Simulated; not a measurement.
# Screening in LiMgN (Pnma)

Aim: the electronic dielectric constant of LiMgN (Pnma) by perturbation theory, a sum over states and the RPA step of G0W0.

Method: linear response on LDA, plane waves, PAW.

### Step 1. The structure

The structure is orthorhombic, space group Pnma (No. 62). Conventional cell: a = 7.159 Å, b = 3.507 Å, c = 5.014 Å, α = 90.00°, β = 90.00°, γ = 90.00°. Li has 4 N at 2.14 to 2.42 Å and 2 Li at 2.24 Å nearest. Mg has 4 N at 2.09 to 2.17 Å nearest. N has 4 Mg at 2.09 to 2.17 Å and 4 Li at 2.14 to 2.42 Å nearest. Farther neighbours and most contacts between anions are not listed.

Structure file:

```cif
data_structure
_symmetry_space_group_name_H-M 'Pnma'
_symmetry_Int_Tables_number 62
_cell_length_a 7.1586
_cell_length_b 3.5069
_cell_length_c 5.0142
_cell_angle_alpha 90.000
_cell_angle_beta 90.000
_cell_angle_gamma 90.000
_cell_volume 125.88
loop_
_atom_site_label
_atom_site_type_symbol
_atom_site_symmetry_multiplicity
_atom_site_Wyckoff_symbol
_atom_site_fract_x
_atom_site_fract_y
_atom_site_fract_z
_atom_site_occupancy
Li1 Li 4 c 0.09480 0.25000 0.52810 1
Mg1 Mg 4 c 0.14420 0.25000 0.02030 1
N1 N 4 c 0.37920 0.25000 0.26900 1
```

The cell and positions come from the Crystallography Open Database and are kept as given unless a step says otherwise. The default PAW set here is soft_2. Its files were made with PBE.

### Step 2. Response to a homogeneous field

ε∞ sets how strongly the crystal screens. Perturbation theory gives it with local fields and without a sum over empty bands.

This step: dielectric response by perturbation theory, LDA, plane waves, PAW.

input.yaml

```yaml
crystal:
  lattice:
    - [7.1586, 0.0, 0.0]
    - [0.0, 3.50691, 0.0]
    - [0.0, 0.0, 5.01424]
  atoms:
    - { symbol: Li, position: [0.0948, 0.25, 0.5281] }
    - { symbol: Li, position: [0.4052, 0.75, 0.0281] }
    - { symbol: Li, position: [0.5948, 0.25, 0.9719] }
    - { symbol: Li, position: [0.9052, 0.75, 0.4719] }
    - { symbol: Mg, position: [0.1442, 0.25, 0.0203] }
    - { symbol: Mg, position: [0.3558, 0.75, 0.5203] }
    - { symbol: Mg, position: [0.6442, 0.25, 0.4797] }
    - { symbol: Mg, position: [0.8558, 0.75, 0.9797] }
    - { symbol: "N", position: [0.3792, 0.25, 0.269] }
    - { symbol: "N", position: [0.1208, 0.75, 0.769] }
    - { symbol: "N", position: [0.8792, 0.25, 0.231] }
    - { symbol: "N", position: [0.6208, 0.75, 0.731] }
kpoints:
  mp_grid: { grid: [4, 6, 4] }
hamiltonian:
  xc: lda
scf:
  occupations: { method: fixed }
dielectric: {}
```

Command:

```sh
dft run input.yaml --threads 3 --pin off --max-ram 92160MiB --backend cuda --events-out ev --progress --plain --runs-dir out --devices 1 --max-vram 13GiB
```

Numbers of over 12 decimals in the logs are rounded to 6 here.

Output:

```text
GPUs: using 1 of 1 available (devices: 1).
Engine: dft, x86_64-unknown-linux-gnu
Pseudopotentials: kind: paw
Pseudopotential: Li, paw, valence charge 3, recommended cutoff 420 eV (normal), Li.paw
Pseudopotential: Mg, paw, valence charge 10, recommended cutoff 420 eV (normal), Mg.paw
Pseudopotential: N, paw, valence charge 5, recommended cutoff 420 eV (normal), N.paw
Functional definition: SPW92
  exchange = slater_x
  correlation = pw_c
device memory: the entry about to start is reckoned to put 2.2 GiB on a device that reports 35.3 GiB free (of which the cap on the GPU budget leaves the run 13.0 GiB)
GPU FFT provider: cuFFT
GPU libraries: cuBLAS 13.8.2, cuFFT 12.4.0, cuSOLVER 12.3.4
Crystal: 12 atoms, lattice volume = 125.880 Å³
Basis set: ecut = 420 eV, 2469 PW (Γ), exchange–correlation on 96×48×72 points (8 copies of the dense FFT grid, shifted against one another)
Bands: 48, of which v1, the nominal top of the filled ones, is band 36 counted from 1 (35 counted from 0)
Symmetry: 8 space group operations
k-points: 52 of 96 (irreducible under 1 space group operation, time reversal used)
Non-local potential: Li, projectors of the file, l = 0: 3, l = 1: 2, l = 2: 1
Non-local potential: Mg, projectors of the file, l = 0: 3, l = 1: 2, l = 2: 1
Non-local potential: N, projectors of the file, l = 0: 2, l = 1: 2, l = 2: 1
PAW form: soft (Blöchl's): semilocal exchange-correlation on the pseudo side does not see the compensation charge
PAW frozen core: Mg, regenerated for the run's functional, and the local potential with it (the file was generated under x = pbe(κ = 0.804, μ = 0.219515), c = pbe(β = 0.066725))
PAW frozen core: N, regenerated for the run's functional, and the local potential with it (the file was generated under x = pbe(κ = 0.804, μ = 0.219515), c = pbe(β = 0.066725))
PAW one-centre angular grid: Li, 110 points (default); XC on 64 Gauss nodes
PAW one-centre angular grid: Mg, 110 points (default); XC on 64 Gauss nodes
PAW one-centre angular grid: N, 110 points (default); XC on 64 Gauss nodes
Initial density: superposition of atomic densities (neutral atoms: chi_scale 0, normalization atom), corrected by the library's trained network
Initial wavefunctions: pseudopotential atomic-orbital guess
GPU buffer pool allocated for 41472 grid points (all kernels)
GPU transforms: local potential and band sums: pruned to the plane-wave sphere, on 48×24×36
Functional: x = slater, c = lda
SCF iter   1: F=—  HF=-9917.818502 eV  |F-HF|=—  |Δ(HF+E_count)|=         —  Δρ=1.10e-2  dr2=1.35e-1  ethr=1.77e-3  ⟨swp⟩=4.8  Hψ=8664  notcnv=0  defer=502
preconditioner: auto → Resta (q_TF=auto, 2.486 Å⁻¹)  ε∞=3.8  [insulator: Δε(μ)=2.198 eV  Ē_g=11.197 eV  n_scr=32 (ndim 8)  ℏωp=18.7 eV  f_vac=0.000  ε∞_Penn≈3.8]
SCF iter   2: F=—  HF=-9917.755937 eV  |F-HF|=—  |Δ(HF+E_count)|=   6.26e-2  Δρ=3.79e-3  dr2=5.83e-3  ethr=1.88e-4  ⟨swp⟩=3.0  Hψ=4908  notcnv=0  defer=512
SCF iter   3: F=—  HF=-9917.750217 eV  |F-HF|=—  |Δ(HF+E_count)|=   5.72e-3  Δρ=1.33e-3  dr2=2.02e-3  ethr=8.10e-6  ⟨swp⟩=2.0  Hψ=4102  notcnv=0  defer=512
SCF iter   4: F=—  HF=-9917.749658 eV  |F-HF|=—  |Δ(HF+E_count)|=   5.59e-4  Δρ=3.93e-4  dr2=1.16e-4  ethr=2.81e-6  ⟨swp⟩=2.0  Hψ=3864  notcnv=0  defer=513
SCF iter   5: F=—  HF=-9917.749504 eV  |F-HF|=—  |Δ(HF+E_count)|=   1.54e-4  Δρ=5.49e-5  dr2=4.26e-6  ethr=1.61e-7  ⟨swp⟩=2.0  Hψ=2950  notcnv=0  defer=391
SCF iter   6: F=—  HF=-9917.749884 eV  |F-HF|=—  |Δ(HF+E_count)|=   3.80e-4  Δρ=1.27e-5  dr2=2.80e-7  ethr=5.92e-9  ⟨swp⟩=2.0  Hψ=3782  notcnv=0  defer=384
SCF iter   7: F=—  HF=-9917.749884 eV  |F-HF|=—  |Δ(HF+E_count)|=   2.26e-8  Δρ=1.58e-6  dr2=3.32e-9  ethr=3.89e-10  ⟨swp⟩=2.2  Hψ=3493  notcnv=0  defer=384
SCF iter   8: F=-9917.749884 eV  HF=-9917.749884 eV  |F-HF|=9.09e-12  |Δ(HF+E_count)|=  5.24e-10  Δρ=1.73e-7  dr2=2.81e-11  ethr=1.00e-12  ⟨swp⟩=11.2  Hψ=12172  notcnv=0
SCF 1 converged in 8 iterations: F = -9917.749884 eV  dr2 = 2.81e-11
  greatest PAW one-centre occupation: 1.000 electrons in one spin orbital (limit 2), on the Mg atom at site 7 (counted from 0), in its partial waves of l = 1
the response reads at least the filled bands of the reference SCF and the lowest empty band at each k-point, and that SCF's band table does not vouch for those bands. The notice of the band table in this run's record says why
device memory: the entry about to start is reckoned to put 0.1 GiB (of the 0.2 GiB reckoned in all, the device holds 0.1 GiB already) on a device that reports 36.6 GiB free (of which the cap on the GPU budget leaves the run 12.9 GiB)
device memory: the entry about to start is reckoned to put 2.0 GiB (of the 2.1 GiB reckoned in all, the device holds 0.1 GiB already) on a device that reports 36.6 GiB free (of which the cap on the GPU budget leaves the run 12.9 GiB)
DFPT response loops at Γ: preconditioner auto → Resta (q_TF=auto, 2.486 Å⁻¹)  ε∞=5.1 (no band partly filled); β = 1.00, the filter's whole step (`scf.mixing.beta` (0.50) is not read by the response loops at its default; to damp them type it under 1.00, their step now; it binds the ground state too); Broyden in place of MSR1
── the response to a field inside a basis, on 6×10×8 k-points: an SCF that follows is theirs, and a resumed run solves both again ──
device memory: the entry about to start is reckoned to put 0.5 GiB on a device that reports 44.4 GiB free (of which the cap on the GPU budget leaves the run 12.9 GiB)
GPU FFT provider: cuFFT
GPU libraries: cuBLAS 13.8.2, cuFFT 12.4.0, cuSOLVER 12.3.4
Bands: 37, of which v1, the nominal top of the filled ones, is band 36 counted from 1 (35 counted from 0)
k-points: 60 of 480
Initial density: handed on by an earlier stage of this run
Initial wavefunctions: pseudopotential atomic-orbital guess (no wavefunctions were taken with the density)
GPU buffer pool allocated for 41472 grid points (all kernels)
GPU transforms: band sums: pruned to the plane-wave sphere, on 48×24×36
Eigensolver: Dense (60 Hₖ)
SCF iter   1: F=—  HF=-9917.687688 eV  |F-HF|=—  |Δ(HF+E_count)|=         —  Δρ=3.57e-4  dr2=4.05e-5  ethr=1.00e-1
preconditioner: auto → Resta (q_TF=auto, 2.486 Å⁻¹)  ε∞=6.4  [insulator: Δε(μ)=2.589 eV  Ē_g=8.045 eV  n_scr=32 (ndim 8)  ℏωp=18.7 eV  f_vac=0.000  ε∞_Penn≈6.4]
SCF iter   2: F=—  HF=-9917.687688 eV  |F-HF|=—  |Δ(HF+E_count)|=   4.24e-8  Δρ=1.66e-4  dr2=1.01e-5  ethr=5.63e-8
SCF iter   3: F=—  HF=-9917.687689 eV  |F-HF|=—  |Δ(HF+E_count)|=   1.28e-6  Δρ=6.20e-5  dr2=1.39e-6  ethr=1.40e-8
SCF iter   4: F=-9917.687689 eV  HF=-9917.687689 eV  |F-HF|=4.55e-9  |Δ(HF+E_count)|=   4.68e-8  Δρ=5.06e-6  dr2=2.65e-8  ethr=1.93e-9
SCF 1 converged in 4 iterations: F = -9917.687689 eV  dr2 = 2.65e-8
device memory: the entry about to start is reckoned to put 0.1 GiB (of the 0.3 GiB reckoned in all, the device holds 0.2 GiB already) on a device that reports 45.3 GiB free (of which the cap on the GPU budget leaves the run 12.7 GiB)
device memory: the entry about to start is reckoned to put 2.7 GiB on a device that reports 47.1 GiB free (of which the cap on the GPU budget leaves the run 12.8 GiB)
DFPT response loops at Γ: preconditioner auto → Resta (q_TF=auto, 2.486 Å⁻¹)  ε∞=4.8 (no band partly filled); β = 1.00, the filter's whole step (`scf.mixing.beta` (0.50) is not read by the response loops at its default; to damp them type it under 1.00, their step now; it binds the ground state too); Broyden in place of MSR1
SCF converged after 8 iterations
Free energy (F): -9917.749884 eV
Harris-Foulkes:  -9917.749884 eV  (|F-HF|=9.09e-12)
Internal energy: -9917.749884 eV  (E = F + TS)
E sigma→0 (E₀):  -9917.749884 eV
Fermi energy:    5.722463 eV
--- Per-component energies (eV) ---
  E_band       = -1607.645299
  E_kinetic    = 918.418112
  E_local      = -7385.494145  (includes V_loc(G=0)·N_el)
  E_nonlocal   = 438.289915
  E_hartree    = 2585.332739
  E_xc         = -402.179053
  E_vxc        = -517.883720  (∫ρ·V_xc dr)
  E_paw        = -1626.323702  (= ΣΔE_a)
  E_vpaw       = -231.641373  (= ΣTr[D̂ρ^β])
  E_aug_tail   = 0.000385  (compensation charges beyond the density's cutoff)
  E_ewald      = -4446.716229
  E_core_change = 0.922094  (= ΣΔE_core)
  E_smearing   = -0.000000  (= −TS)
  E_closure    = 0.000000  (closes the sum)
  Σ components = -9917.749884   (vs F -9917.749884, Δ=0.00e0)
--- Band table (eV; the first three rows and the last of 52) ---
  k-point 0: bands = [... 32 lower, 5.3751, 5.6402, 5.6424, 5.7225, 8.0695, 8.0942, 11.1679, 11.3582, ... 8 higher]
  k-point 1: bands = [... 32 lower, 5.2017, 5.3575, 5.3969, 5.4864, 8.6516, 8.9568, 11.3409, 11.7761, ... 8 higher]
  k-point 2: bands = [... 32 lower, 5.2936, 5.2936, 5.3687, 5.3687, 9.5791, 9.5791, 11.6992, 11.6992, ... 8 higher]
  k-point 51: bands = [... 32 lower, 4.8452, 4.8452, 4.8452, 4.8452, 11.0301, 11.0301, 11.0301, 11.0301, ... 8 higher]
--- Dielectric response (ions clamped): 3 representative field directions + reference, inside a basis on a mesh of 480 k-points (Σ response iterations 15) ---
  ε∞ (high-frequency dielectric tensor):
        5.191371     0.000000     0.000000
        0.000000     4.935163     0.000000
        0.000000     0.000000     4.980738
  Born effective charges Z* (e; rows j = field, columns β = displacement):
    site 0:
         0.83262    0.00000    0.00444
        -0.00000    0.79366    0.00000
         0.03022    0.00000    0.85723
    site 1:
         0.83262   -0.00000   -0.00444
        -0.00000    0.79366    0.00000
        -0.03022    0.00000    0.85723
    site 2:
         0.83262   -0.00000   -0.00444
        -0.00000    0.79366    0.00000
        -0.03022    0.00000    0.85723
    site 3:
         0.83262    0.00000    0.00444
        -0.00000    0.79366    0.00000
         0.03022    0.00000    0.85723
    site 4:
         1.73063   -0.00000   -0.01131
         0.00000    1.70791    0.00000
         0.09953    0.00000    1.62856
    site 5:
         1.73063   -0.00000    0.01131
        -0.00000    1.70791    0.00000
        -0.09953    0.00000    1.62856
    site 6:
         1.73063    0.00000    0.01131
         0.00000    1.70791    0.00000
        -0.09953    0.00000    1.62856
    site 7:
         1.73063   -0.00000   -0.01131
        -0.00000    1.70791    0.00000
         0.09953    0.00000    1.62856
    site 8:
        -2.56325   -0.00000   -0.15772
        -0.00000   -2.50157    0.00000
        -0.07065    0.00000   -2.48579
    site 9:
        -2.56325   -0.00000    0.15772
        -0.00000   -2.50157    0.00000
         0.07065    0.00000   -2.48579
    site 10:
        -2.56325   -0.00000    0.15772
        -0.00000   -2.50157    0.00000
         0.07065    0.00000   -2.48579
    site 11:
        -2.56325    0.00000   -0.15772
        -0.00000   -2.50157    0.00000
        -0.07065    0.00000   -2.48579
  Z* charge neutrality: 1.311e-2 e pre-enforcement
  solved inside a basis spanned on kpoints, on 6×10×8 k-points, its susceptibility summed on 6×12×8: ε∞ is read to err by 2.2e-2, Z* by 1.4e-2 e (field_mesh: kpoints solves on kpoints); Z* is corrected for what the basis lacks
```

It took 38 s on 1 × NVIDIA H100 80GB HBM3 (shared by 6 runs) with 3 threads of AMD EPYC 7R13 (Zen 3), shared host; peak memory 2.5 GiB; 73 s of CPU time.

Numbers from this step:

| Quantity | Value |
| --- | --- |
| stated error of ε∞ | 0.022 |

One over ε∞ averages 0.20, somewhat under the quarter of exact exchange in PBE0.

High-frequency dielectric tensor:

```
5.19 0.00 0.00
0.00 4.94 0.00
0.00 0.00 4.98
```

Born effective charge (e), principal values of the symmetric part by kind of site:

| atom | atoms with these values | low | middle | high | mean |
| --- | --- | --- | --- | --- | --- |
| Li1 | 4 | 0.79 | 0.82 | 0.87 | 0.83 |
| Mg5 | 4 | 1.61 | 1.71 | 1.75 | 1.69 |
| N9 | 4 | -2.65 | -2.50 | -2.40 | -2.52 |

In full for Li1:

```
0.83 0.00 0.00
0.00 0.79 0.00
0.03 0.00 0.86
```

### Step 3. Independent-particle spectrum

The independent-particle spectrum shows where the oscillator strength lies, before excitons and local fields.

This step: independent-particle optics on LDA, plane waves, PAW.

Edit input.yaml of step 2 so:

```diff
@@ -19,3 +19,3 @@
 kpoints:
-  mp_grid: { grid: [4, 6, 4] }
+  mp_grid: { grid: [4, 6, 6] }
 hamiltonian:
@@ -24,2 +24,4 @@
   occupations: { method: fixed }
-dielectric: {}
+  n_extra_bands: 86
+output:
+  optics: { e_range: [0, 25], de: 0.1, sigma: 0.2 }
```

Output:

```text
[...]
GPUs: using 1 of 1 available (devices: 1).
[...]
GPU FFT provider: cuFFT
GPU libraries: cuBLAS 13.8.2, cuFFT 12.4.0, cuSOLVER 12.3.4
Crystal: 12 atoms, lattice volume = 125.880 Å³
Basis set: ecut = 420 eV, 2469 PW (Γ)
Bands: 122, of which v1, the nominal top of the filled ones, is band 36 counted from 1 (35 counted from 0)
Symmetry: 8 space group operations
[...]
k-points: 48 of 144
[...]
GPU buffer pool allocated for 41472 grid points (all kernels)
[...]
SCF iter   1: F=—  HF=-9917.818892 eV  |F-HF|=—  |Δ(HF+E_count)|=         —  Δρ=1.10e-2  dr2=1.35e-1  ethr=1.77e-3  ⟨swp⟩=4.7  Hψ=20779  notcnv=0  defer=3987
[...]
SCF iter   9: F=-9917.749833 eV  HF=-9917.749833 eV  |F-HF|=0.00e0  |Δ(HF+E_count)|=  7.28e-12  Δρ=1.80e-8  dr2=2.77e-13  ethr=1.00e-12  ⟨swp⟩=10.0  Hψ=37823  notcnv=0
SCF 1 converged in 9 iterations: F = -9917.749833 eV  dr2 = 2.77e-13
[...]
Optics k sum: 0 of 48 k-points
Optics k sum: 3 of 48 k-points
[...]
Optics k sum: 48 of 48 k-points
[...]
SCF converged after 9 iterations
Free energy (F): -9917.749833 eV
[...]
Internal energy: -9917.749833 eV  (E = F + TS)
E sigma→0 (E₀):  -9917.749833 eV
Fermi energy:    5.722389 eV
[...]
--- Band table (eV; the first three rows and the last of 48) ---
  k-point 0: bands = [... 32 lower, 5.3750, 5.6401, 5.6422, 5.7224, 8.0695, 8.0942, 11.1678, 11.3582, ... 82 higher]
  k-point 1: bands = [... 32 lower, 5.2792, 5.3677, 5.5266, 5.6123, 8.3421, 8.5565, 11.2466, 11.5517, ... 82 higher]
  k-point 2: bands = [... 32 lower, 5.2351, 5.2363, 5.3298, 5.3419, 9.0203, 9.3239, 11.4588, 11.9595, ... 82 higher]
  k-point 47: bands = [... 32 lower, 4.8452, 4.8452, 4.8452, 4.8452, 11.0301, 11.0301, 11.0301, 11.0301, ... 82 higher]
```

The job ended after 44 s (1 × NVIDIA H100 80GB HBM3 (shared by 6 runs) with 3 threads; peak memory 2.5 GiB).

Numbers from this step:

* ε∞ without local fields (xx, yy, zz): 5.500, 5.212, 5.288
* electrons in the f-sum (xx, yy, zz): 37.67, 37.59, 37.57
* bands in the explicit sum (the static value is completed to all bands): 122

The sum gives ε∞ = 5.50, 5.21 and 5.29 without local fields.

Independent particles, no local fields, Gaussian width 0.2 eV. The ε₂ by photon energy; read off at these points:

| photon energy (eV) | xx | yy | zz |
| --- | --- | --- | --- |
| 1.0 | 0 | 0 | 0 |
| 2.0 | 2.5e-4 | 0.00144 | 2.4e-4 |
| 3.0 | 1.53 | 1.19 | 1.31 |
| 4.0 | 4.46 | 3.81 | 4.15 |
| 4.8 | 8.64 | 7.47 | 7.69 |
| 5.0 | 8.25 | 7.14 | 7.27 |
| 6.0 | 6.25 | 6.01 | 6.49 |
| 7.0 | 3.68 | 2.65 | 3.03 |
| 8.0 | 3.92 | 4.91 | 3.83 |
| 9.0 | 4.31 | 5.13 | 4.87 |
| 9.4 | 4.40 | 5.29 | 5.41 |
| 9.5 | 4.35 | 5.29 | 5.39 |
| 10.0 | 3.55 | 4.76 | 4.64 |
| 11.0 | 3.07 | 3.07 | 2.89 |
| 12.0 | 1.70 | 1.59 | 1.69 |
| 13.0 | 1.09 | 1.15 | 1.13 |
| 14.0 | 0.610 | 0.715 | 0.671 |
| 15.0 | 0.579 | 0.521 | 0.575 |
| 16.0 | 0.429 | 0.440 | 0.463 |
| 17.0 | 0.316 | 0.341 | 0.329 |
| 18.0 | 0.249 | 0.291 | 0.274 |
| 19.0 | 0.365 | 0.229 | 0.358 |
| 20.0 | 0.373 | 0.411 | 0.367 |
| 21.0 | 0.354 | 0.400 | 0.329 |
| 22.0 | 0.410 | 0.422 | 0.384 |
| 23.0 | 0.573 | 0.394 | 0.442 |
| 24.0 | 0.389 | 0.321 | 0.361 |
| 25.0 | 0.237 | 0.319 | 0.291 |

(Part 1 of 2 ends here.)

[Paths, hosts, dates, memory and timing lines, banners, echoed tables and standing remarks are left out of the program output.]

[Logs are printed without paths, hosts, clocks, repeated set-up lines and the standing remarks that a program may print on its own settings, such as how far it seeks lower states.]

[Runs of the session that timed out or met a known fault of the program may be left out.]

[Cells called generated may have been cut or substituted from an entry of the Crystallography Open Database or the Materials Project.]

[Hosts, paths, dates, database ids (printed as entryN), source tags and the programs' standing remarks are cut or masked in the printed files.]
